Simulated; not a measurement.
## Charge state −1 of V_Ga in GaN (F-43m)

How does the lattice of GaN (F-43m) respond to V_Ga at charge −1, and which states lie at the filling edge? The model is a cell of 54 host atoms with 1 Ga taken out.

Program: an electronic-structure code. Level of theory: plane-wave PAW DFT, r2SCAN and HSE06; relaxation and single points of a defect supercell at fixed charge in a uniform background. Results are calculated unless marked as measured.

## Step 1: The starting structure

The cell holds 53 atoms: 26 Ga and 27 N. Cell: a = 9.542 Å, b = 9.542 Å, c = 9.542 Å, α = 60.0°, β = 60.0°, γ = 60.0°. It derives from GaN (space group F-43m). Nearest the centre at fractional (0.333, 0.667, 0.667): N34 at 1.95 Å, N30 at 1.95 Å, N18 at 1.95 Å, N35 at 1.95 Å, Ga17 at 3.18 Å, Ga5 at 3.18 Å, Ga13 at 3.18 Å, Ga23 at 3.18 Å. The cell carries charge −1.

Coordinates:

```xyz
53
Lattice="0.0000 6.7473 6.7473 6.7473 0.0000 6.7473 6.7473 6.7473 0.0000" Properties=species:S:1:pos:R:3 pbc="T T T"
Ga    0.0000    0.0000    0.0000
N     1.1245    1.1245    1.1245
Ga    2.2491    2.2491    0.0000
N     3.3736    3.3736    1.1245
Ga    4.4982    4.4982    0.0000
N     5.6227    5.6227    1.1245
Ga    2.2491    0.0000    2.2491
N     3.3736    1.1245    3.3736
Ga    4.4981    2.2491    2.2491
N     5.6228    3.3736    3.3736
Ga    6.7473    4.4982    2.2491
N     7.8719    5.6227    3.3736
Ga    4.4982    0.0000    4.4982
N     5.6227    1.1245    5.6227
Ga    6.7473    2.2491    4.4982
N     7.8719    3.3736    5.6227
Ga    8.9964    4.4982    4.4982
N    10.1209    5.6227    5.6227
Ga    0.0000    2.2491    2.2491
N     1.1245    3.3736    3.3736
Ga    2.2491    4.4981    2.2491
N     3.3736    5.6228    3.3736
Ga    4.4982    6.7473    2.2491
N     5.6227    7.8719    3.3736
Ga    2.2491    2.2491    4.4981
N     3.3736    3.3736    5.6228
Ga    4.4981    4.4981    4.4981
N     5.6228    5.6228    5.6228
Ga    6.7473    6.7473    4.4981
N     7.8719    7.8719    5.6228
Ga    4.4982    2.2491    6.7473
N     5.6227    3.3736    7.8719
Ga    6.7473    4.4981    6.7473
N     7.8719    5.6228    7.8719
N    10.1209    7.8719    7.8719
Ga    0.0000    4.4982    4.4982
N     1.1245    5.6227    5.6227
Ga    2.2491    6.7473    4.4982
N     3.3736    7.8719    5.6227
Ga    4.4982    8.9964    4.4982
N     5.6227   10.1209    5.6227
Ga    2.2491    4.4982    6.7473
N     3.3736    5.6227    7.8719
Ga    4.4981    6.7473    6.7473
N     5.6228    7.8719    7.8719
Ga    6.7473    8.9964    6.7473
N     7.8719   10.1209    7.8719
Ga    4.4982    4.4982    8.9964
N     5.6227    5.6227   10.1209
Ga    6.7473    6.7473    8.9964
N     7.8719    7.8719   10.1209
Ga    8.9964    8.9964    8.9964
N    10.1209   10.1209   10.1209
```

Known beforehand: the electronic dielectric constant, 6.00, and the static one, 10.56, computed on the host (DFPT, PBEsol).

The cell's shortest repeat is 9.5 Å.

Spin is on, and the cell's moment is fixed at 2 μB.

## Step 2: Relaxing the atoms, r2SCAN

Each atom starts 0.05 Å or so off its site in a random direction: a symmetric start keeps its symmetry, and would miss off-centre moves and Jahn–Teller distortions. Forces are taken on a 2×2×2 shifted mesh. The cell holds 1 electron more than the neutral one, with a uniform background that keeps it neutral on the whole. The moment is locked at 2 μB to get this spin state; other moments, where tried, are runs of their own.

Contents of qm1_M2.relax/input.yaml:

```yaml
crystal:
  lattice:
    - [0.0, 2.24909695, 2.24909695]
    - [2.24909695, 0.0, 2.24909695]
    - [2.24909695, 2.24909695, 0.0]
  atoms:
    - { symbol: Ga, position: [0.0, 0.0, 0.0] }
    - { symbol: "N", position: [0.25, 0.25, 0.25] }
  supercell: [3, 3, 3]
  defects: [{ vacancy: 34 }]
total_charge: -1
basis:
  ecutwfc: 500
  xc_grid: 2
hamiltonian:
  xc: r2scan
  pseudopotentials: { kind: paw, paw: { folder: soft_1 } }
kpoints:
  mp_grid: { grid: [2, 2, 2], shift: [0.5, 0.5, 0.5] }
magnetization:
  spin_polarized: true
  initial_magnetization: 2
  spin_locking: { lock_magnetization: hard }
scf:
  occupations: { method: fixed }
  max_iter: 60
output:
  forces: true
  charged_corrections:
    epsilon: 6.0
    static_epsilon: 10.56
    defect_position: [0.333333, 0.666667, 0.666667]
relax:
  f_tol: 0.02
  max_steps: 60
  random_displacement: { amplitude: 0.05, seed: 1286 }
checkpoint:
  write: "../qm1_M2.relax.run"
  compress: false
  write_wavefunctions: true
  write_every: 100000
```

On the command line:

```
$ dft run input.yaml --threads 32 --pin off --max-ram 84787MiB --backend cuda --events-out ev --progress --plain --runs-dir out --max-vram 78GiB
```

Numbers of over 12 decimals in the logs are rounded to 6 here.

What it wrote:

```text
[... repeated set-up lines and file paths are left out, and long positions are rounded to six places ...]
Warning: This run holds its total moment fixed (magnetization.spin_locking.lock_magnetization: hard) and mixes its density by anderson or broyden (scf.mixing.algorithm, typed or taken by auto). [...]
Engine: dft, aarch64-unknown-linux-gnu
Pseudopotentials: kind: paw
Pseudopotential: Ga, paw, valence charge 13, recommended cutoff 500 eV (meta_gga), soft_1/Ga.paw
Pseudopotential: N, paw, valence charge 5, recommended cutoff 500 eV (meta_gga), soft_1/N.paw
Functional definition: r2SCAN
  parameter k0 = 0.174
  parameter k1 = 0.065
  parameter a1 = 4.9479
  exchange = r2scan_x(k0 = k0, k1 = k1, a1 = a1)
  correlation = r2scan_c
[...]
Crystal: 53 atoms, lattice volume = 614.353 Å³
Basis set: ecut = 500 eV, 15593 PW (Γ), exchange–correlation on 144×144×144 points (8 copies of the dense FFT grid, shifted against one another)
Bands: 291, of which v1, the nominal top of the filled ones, is band 237 counted from 1 (236 counted from 0)
Symmetry: 1 space group operations
k-points: 4 of 8 (time reversal used)
Non-local potential: Ga, projectors of the file, l = 0: 2, l = 1: 2, l = 2: 3, l = 3: 1
Non-local potential: N, projectors of the file, l = 0: 2, l = 1: 2, l = 2: 1
PAW form: soft (Blöchl's): semilocal exchange-correlation on the pseudo side does not see the compensation charge
PAW frozen core: Ga, regenerated for the run's functional (the file was generated under x = pbe(κ = 0.804, μ = 0.219515), c = pbe(β = 0.066725))
PAW frozen core: N, regenerated for the run's functional (the file was generated under x = pbe(κ = 0.804, μ = 0.219515), c = pbe(β = 0.066725))
PAW one-centre angular grid: Ga, 590 points (default); XC on 160 Gauss nodes
PAW one-centre angular grid: N, 302 points (default); XC on 160 Gauss nodes
Initial density: superposition of atomic densities (chi_scale 0.1, normalization cell, long waves kept (reshape's long-wave potential 0.21 eV rms))
Starting moments: Σ|m| = 2 μB on 53 of 53 sites
Initial wavefunctions: pseudopotential atomic-orbital guess
[...]
Functional: x = r2scan, c = r2scan; τ floored in thin density (d = 2e-4 eV/Å³)
SCF iter   1: F=—  HF=-108962.452527 eV  |Δ(HF+E_count)|=         —  Δρ=5.64e-2 (↑5.30e-2 ↓5.64e-2)  dr2=5.94e1  dr2_τ=1.86e0  dr2_m=6.43e-1  M=2.000 μB ∫|m|=2.140 μB  Hψ=6172
preconditioner: auto → Resta (q_TF=auto, 2.613 Å⁻¹)  ε∞=4.5  [insulator: Δε(μ)=0.071 eV  Ē_g=17.466 eV  n_scr=168 (ndim 8)  ℏωp=32.6 eV  f_vac=0.001  ε∞_Penn≈4.5]
spin=Collinear: Resta preconditioning applied to the charge; magnetization (m = ρ↑ − ρ↓) channel mixes plain (no charge-response kernel on spin).
SCF iter   2: F=—  HF=-108953.855788 eV  |Δ(HF+E_count)|=    8.60e0  Δρ=3.49e-2 (↑3.49e-2 ↓3.40e-2)  dr2=2.13e1  dr2_τ=8.99e-2  dr2_m=1.15e-2  M=2.000 μB ∫|m|=2.425 μB  Hψ=4417  κ⁻¹=1.0e0(r=1)
[...]
SCF iter  14: F=-108952.965226 eV  HF=-108952.965215 eV  |Δ(HF+E_count)|=   1.12e-5  Δρ=2.01e-5 (↑1.86e-5 ↓2.01e-5)  dr2=3.01e-6  dr2_τ=4.42e-8  dr2_m=5.06e-8  M=2.000 μB ∫|m|=2.490 μB  Hψ=6128
SCF 1 converged in 14 iterations: F = -108952.965226 eV  dr2 = 3.01e-6
  greatest PAW one-centre occupation: 0.995 electrons in one spin orbital (limit 2), on the Ga atom at site 4 (counted from 0), in its partial waves of l = 2
relax step   1: F+E_penalty+E_count = -108952.96522624 eV  Δ(F+E_penalty+E_count) = +0.000e0 eV  max|allowed force component| = 1.909e0 eV/Å  Δτ_max = 0.0000 Å  (14 SCF iters, dr2 threshold 1.00e-5 eV, accepted)
[... the SCF cycles and remarks between the steps are left out from here to the last step ...]
relax step   2: F+E_penalty+E_count = -108954.45116954 eV  Δ(F+E_penalty+E_count) = -1.486e0 eV  max|allowed force component| = 1.020e0 eV/Å  Δτ_max = 0.0980 Å  (9 SCF iters, dr2 threshold 1.00e-4 eV, accepted)
relax step   3: F+E_penalty+E_count = -108954.90890262 eV  Δ(F+E_penalty+E_count) = -4.577e-1 eV  max|allowed force component| = 3.845e-2 eV/Å  Δτ_max = 0.0742 Å  (10 SCF iters, dr2 threshold 6.50e-5 eV, accepted)
relax step   4: F+E_penalty+E_count = -108954.90890997 eV  Δ(F+E_penalty+E_count) = -7.354e-6 eV  max|allowed force component| = 3.945e-2 eV/Å  Δτ_max = 0.0000 Å  (6 SCF iters, accepted)
relax step   5: F+E_penalty+E_count = -108954.90974701 eV  Δ(F+E_penalty+E_count) = -8.370e-4 eV  max|allowed force component| = 4.557e-2 eV/Å  Δτ_max = 0.0110 Å  (12 SCF iters, accepted)
relax step   6: F+E_penalty+E_count = -108954.90998813 eV  Δ(F+E_penalty+E_count) = -2.411e-4 eV  max|allowed force component| = 3.616e-2 eV/Å  Δτ_max = 0.0063 Å  (8 SCF iters, dr2 threshold 2.08e-6 eV, accepted)
relax step   7: F+E_penalty+E_count = -108954.91012394 eV  Δ(F+E_penalty+E_count) = -1.358e-4 eV  max|allowed force component| = 2.962e-2 eV/Å  Δτ_max = 0.0039 Å  (8 SCF iters, dr2 threshold 8.23e-7 eV, accepted)
relax step   8: F+E_penalty+E_count = -108954.91024377 eV  Δ(F+E_penalty+E_count) = -1.198e-4 eV  max|allowed force component| = 2.566e-3 eV/Å  Δτ_max = 0.0019 Å  (6 SCF iters, dr2 threshold 5.52e-7 eV, accepted)
[...]
relax step   9: F+E_penalty+E_count = -108954.91024385 eV  Δ(F+E_penalty+E_count) = -7.998e-8 eV  max|allowed force component| = 2.631e-3 eV/Å  Δτ_max = 0.0000 Å  (5 SCF iters, accepted)
[...]
SCF iter   2: F=-108954.910244 eV  HF=-108954.910244 eV  |Δ(HF+E_count)|=   1.41e-9  Δρ=8.02e-7 (↑5.30e-7 ↓8.02e-7)  dr2=1.40e-8  dr2_τ=6.51e-11  dr2_m=2.51e-10  M=2.000 μB ∫|m|=2.439 μB  Hψ=4517
SCF 10 converged in 2 iterations: F = -108954.910244 eV  dr2 = 1.40e-8
[...]
NSCF: frozen V_eff on 4 k-points
the band table was solved once a step of the walk had ended and its energy, with any forces and stress, was formed, with the checks that follow a solve (7770 applications of the Hamiltonian). They found nothing against the state; [...]
SCF converged after 2 iterations
Stability not checked: this state was not tested for a lower state beside it, because the mixer in use, unlike msr1, does not test its closes by its own steps (another_mixer; see scf.mixing.algorithm and scf.lower_state_search)
Magnetization: 2.0000 μB (238.0000 up, 236.0000 down)
Absolute magnetization: 2.4389 μB (∫|ρ↑−ρ↓|, with the PAW one-centre terms)
Spin contamination: 0.0249 ħ² per cell (⟨S²⟩ above its minimum at these occupations)
Per-site moments (μB) at R_I (Å): [(4.261180937757553e-5, 0.802819), (-0.00025656, 0.804906), (5.111910051262009e-5, 0.802874), [... 6 left out ...]
Free energy (F): -108954.910244 eV
Harris-Foulkes:  -108954.910244 eV  (|F-HF|=5.46e-9)
Internal energy: -108954.910244 eV  (E = F + TS)
E sigma→0 (E₀):  -108954.910244 eV
Fermi energy:    9.832834 (↑ 8.988027, ↓ 9.832834) eV
--- Per-component energies (eV) ---
  E_band       = -590.107378
  E_kinetic    = 6388.054852
  E_local      = -38641.559965  (includes V_loc(G=0)·N_el)
  E_nonlocal   = -1341.303892
  E_hartree    = 24153.442666
  E_xc         = -3077.574268
  E_vxc        = -3733.992811  (∫ρ·V_xc dr)
  E_paw        = -55805.130698  (= ΣΔE_a)
  E_vpaw       = -11772.998977  (= ΣTr[D̂ρ^β])
  E_aug_tail   = 0.000496  (compensation charges beyond the density's cutoff)
  E_vtau       = 204.808688  (kinetic-family band-sum trace: ∫τ·v_τ [+ j·A + Jᵃ·Aᵃ] dr)
  E_ewald      = -40613.061485
  E_core_change = -17.777948  (= ΣΔE_core)
  E_smearing   = -0.000000  (= −TS)
  E_closure    = 0.000000  (closes the sum)
  E_deformation_potential = -17.595428  (in the stress; not in F)
  Σ components = -108954.910244   (vs F -108954.910244, Δ=0.00e0)
--- Forces (eV/Å), atoms counted from 1 ---
  atom   1  Ga     0.00026979    -0.00056687    -0.00056887
  atom   2  N      0.00025651     0.00016838    -0.00020808
  [... 2 atoms left out ...]
  atom   5  Ga     0.00124729    -0.00059913     0.00255499
  [... 1 atom left out ...]
  [... 47 more lines of this table ...]
  max |Σ_I F_I| component: 4.63e-3 eV/Å
--- Charged-cell corrections in eV (Makov–Payne, q = -1.000 e, ε = 10.560) ---
  F (periodic)     = -108954.910244  (uncorrected; the corrections below are reported, never added to it)
  E_corr1          = +0.231646  (monopole, q²α_M/2εL)
  F Makov-Payne    = -108954.678598  (F + E_corr1; no measured alignment; for a localised charge, not one spread in a band: unchecked)
  no potential alignment in this run, which stands beside a crystal: run the host's input off dft write-host-input, and read the two finished runs by dft place-levels (neither reads a slab, a wire or a sheet, whose cell leaves a vacuum)
--- Band table (eV; the first three rows and the last of 8) ---
  k-point 0 ↑: bands = ["-7.7313", "-7.2623", "-7.0754", "-7.0754", "-7.0676", "-6.9669", "-6.9668", "-6.9427", "-6.9238", "-6.9237", [... rest cut ...]
  k-point 1 ↑: bands = ["-7.5529", "-7.3839", "-7.2459", "-7.1482", "-7.1032", "-6.9777", "-6.9168", "-6.9098", "-6.8564", "-6.8444", [... rest cut ...]
--- Relaxed structure (9 steps of the walk, 9 accepted, 0 SCFs on fresh bases) ---
  F+E_penalty+E_count = -108954.91024385 eV   max|allowed force component| = 2.631e-3 eV/Å
  atoms:
    - { symbol: Ga, position: [0.000858, -0.000238, -0.001260] }
    - { symbol: N, position: [0.083739, 0.083574, 0.082551] }
    [... 2 atoms left out ...]
    - { symbol: Ga, position: [0.002986, -0.001783, 0.665650] }
    [... 1 atom left out ...]
  [... 47 more lines of this table ...]
```

It took 16 s on 1 × NVIDIA GB200 with 32 threads of Arm Neoverse V2, shared host; peak memory 3.4 GiB; 77 s of CPU time.

Relaxation path:

```csv
step,energy less that of the first step (eV),largest force component (eV/Å)
1,0.0000,1.9094
2,-1.4859,1.0198
3,-1.9437,0.0384
4,-1.9437,0.0394
5,-1.9445,0.0456
6,-1.9448,0.0362
7,-1.9449,0.0296
8,-1.9450,0.0026
9,-1.9450,0.0026
```

The atoms that moved most (Å, from the sites as typed, ahead of the random displacement, the mean shift of all atoms taken out):

| atom | dx | dy | dz | length |
| --- | --- | --- | --- | --- |
| N34 | -0.092 | -0.092 | 0.091 | 0.159 |
| N30 | -0.092 | 0.091 | -0.092 | 0.158 |
| N18 | 0.090 | -0.092 | -0.092 | 0.158 |
| N35 | 0.090 | 0.090 | 0.090 | 0.155 |
| Ga23 | -0.018 | 0.001 | -0.018 | 0.025 |
| Ga52 | 0.001 | -0.018 | -0.018 | 0.025 |
| Ga31 | -0.018 | -0.018 | 0.001 | 0.025 |
| Ga13 | -0.015 | 0.004 | 0.016 | 0.023 |

The largest force component ends at 0.0026 eV/Å, within the tolerance of 0.02 eV/Å. The energy fell by 1.95 eV, counted from the randomly displaced start.

Neighbours of the ideal centre at the end:

```
atom  distance (Å)
 N35         2.102
 N18         2.103
 N30         2.104
 N34         2.112
Ga31         3.151
Ga13         3.153
Ga25         3.154
Ga23         3.156
Ga52         3.157
 Ga5         3.158
Ga46         3.159
Ga17         3.160
Ga29         3.161
Ga21         3.163
Ga50         3.164
Ga33         3.166
```

(Continued in part 2 of 2.)

[Logs are printed without paths, hosts, clocks, repeated set-up lines and the standing remarks that a program may print on its own settings, such as how far it seeks lower states.]

[Hosts, paths, dates, database ids (printed as entryN), source tags and the programs' standing remarks are cut or masked in the printed files.]

[A defect's name tells the site on which it was built; relaxed atoms can leave that site.]

[For some hosts the program warned that the k-mesh of the response run may be too coarse for force constants and the static dielectric constant; such warnings are not shown here.]
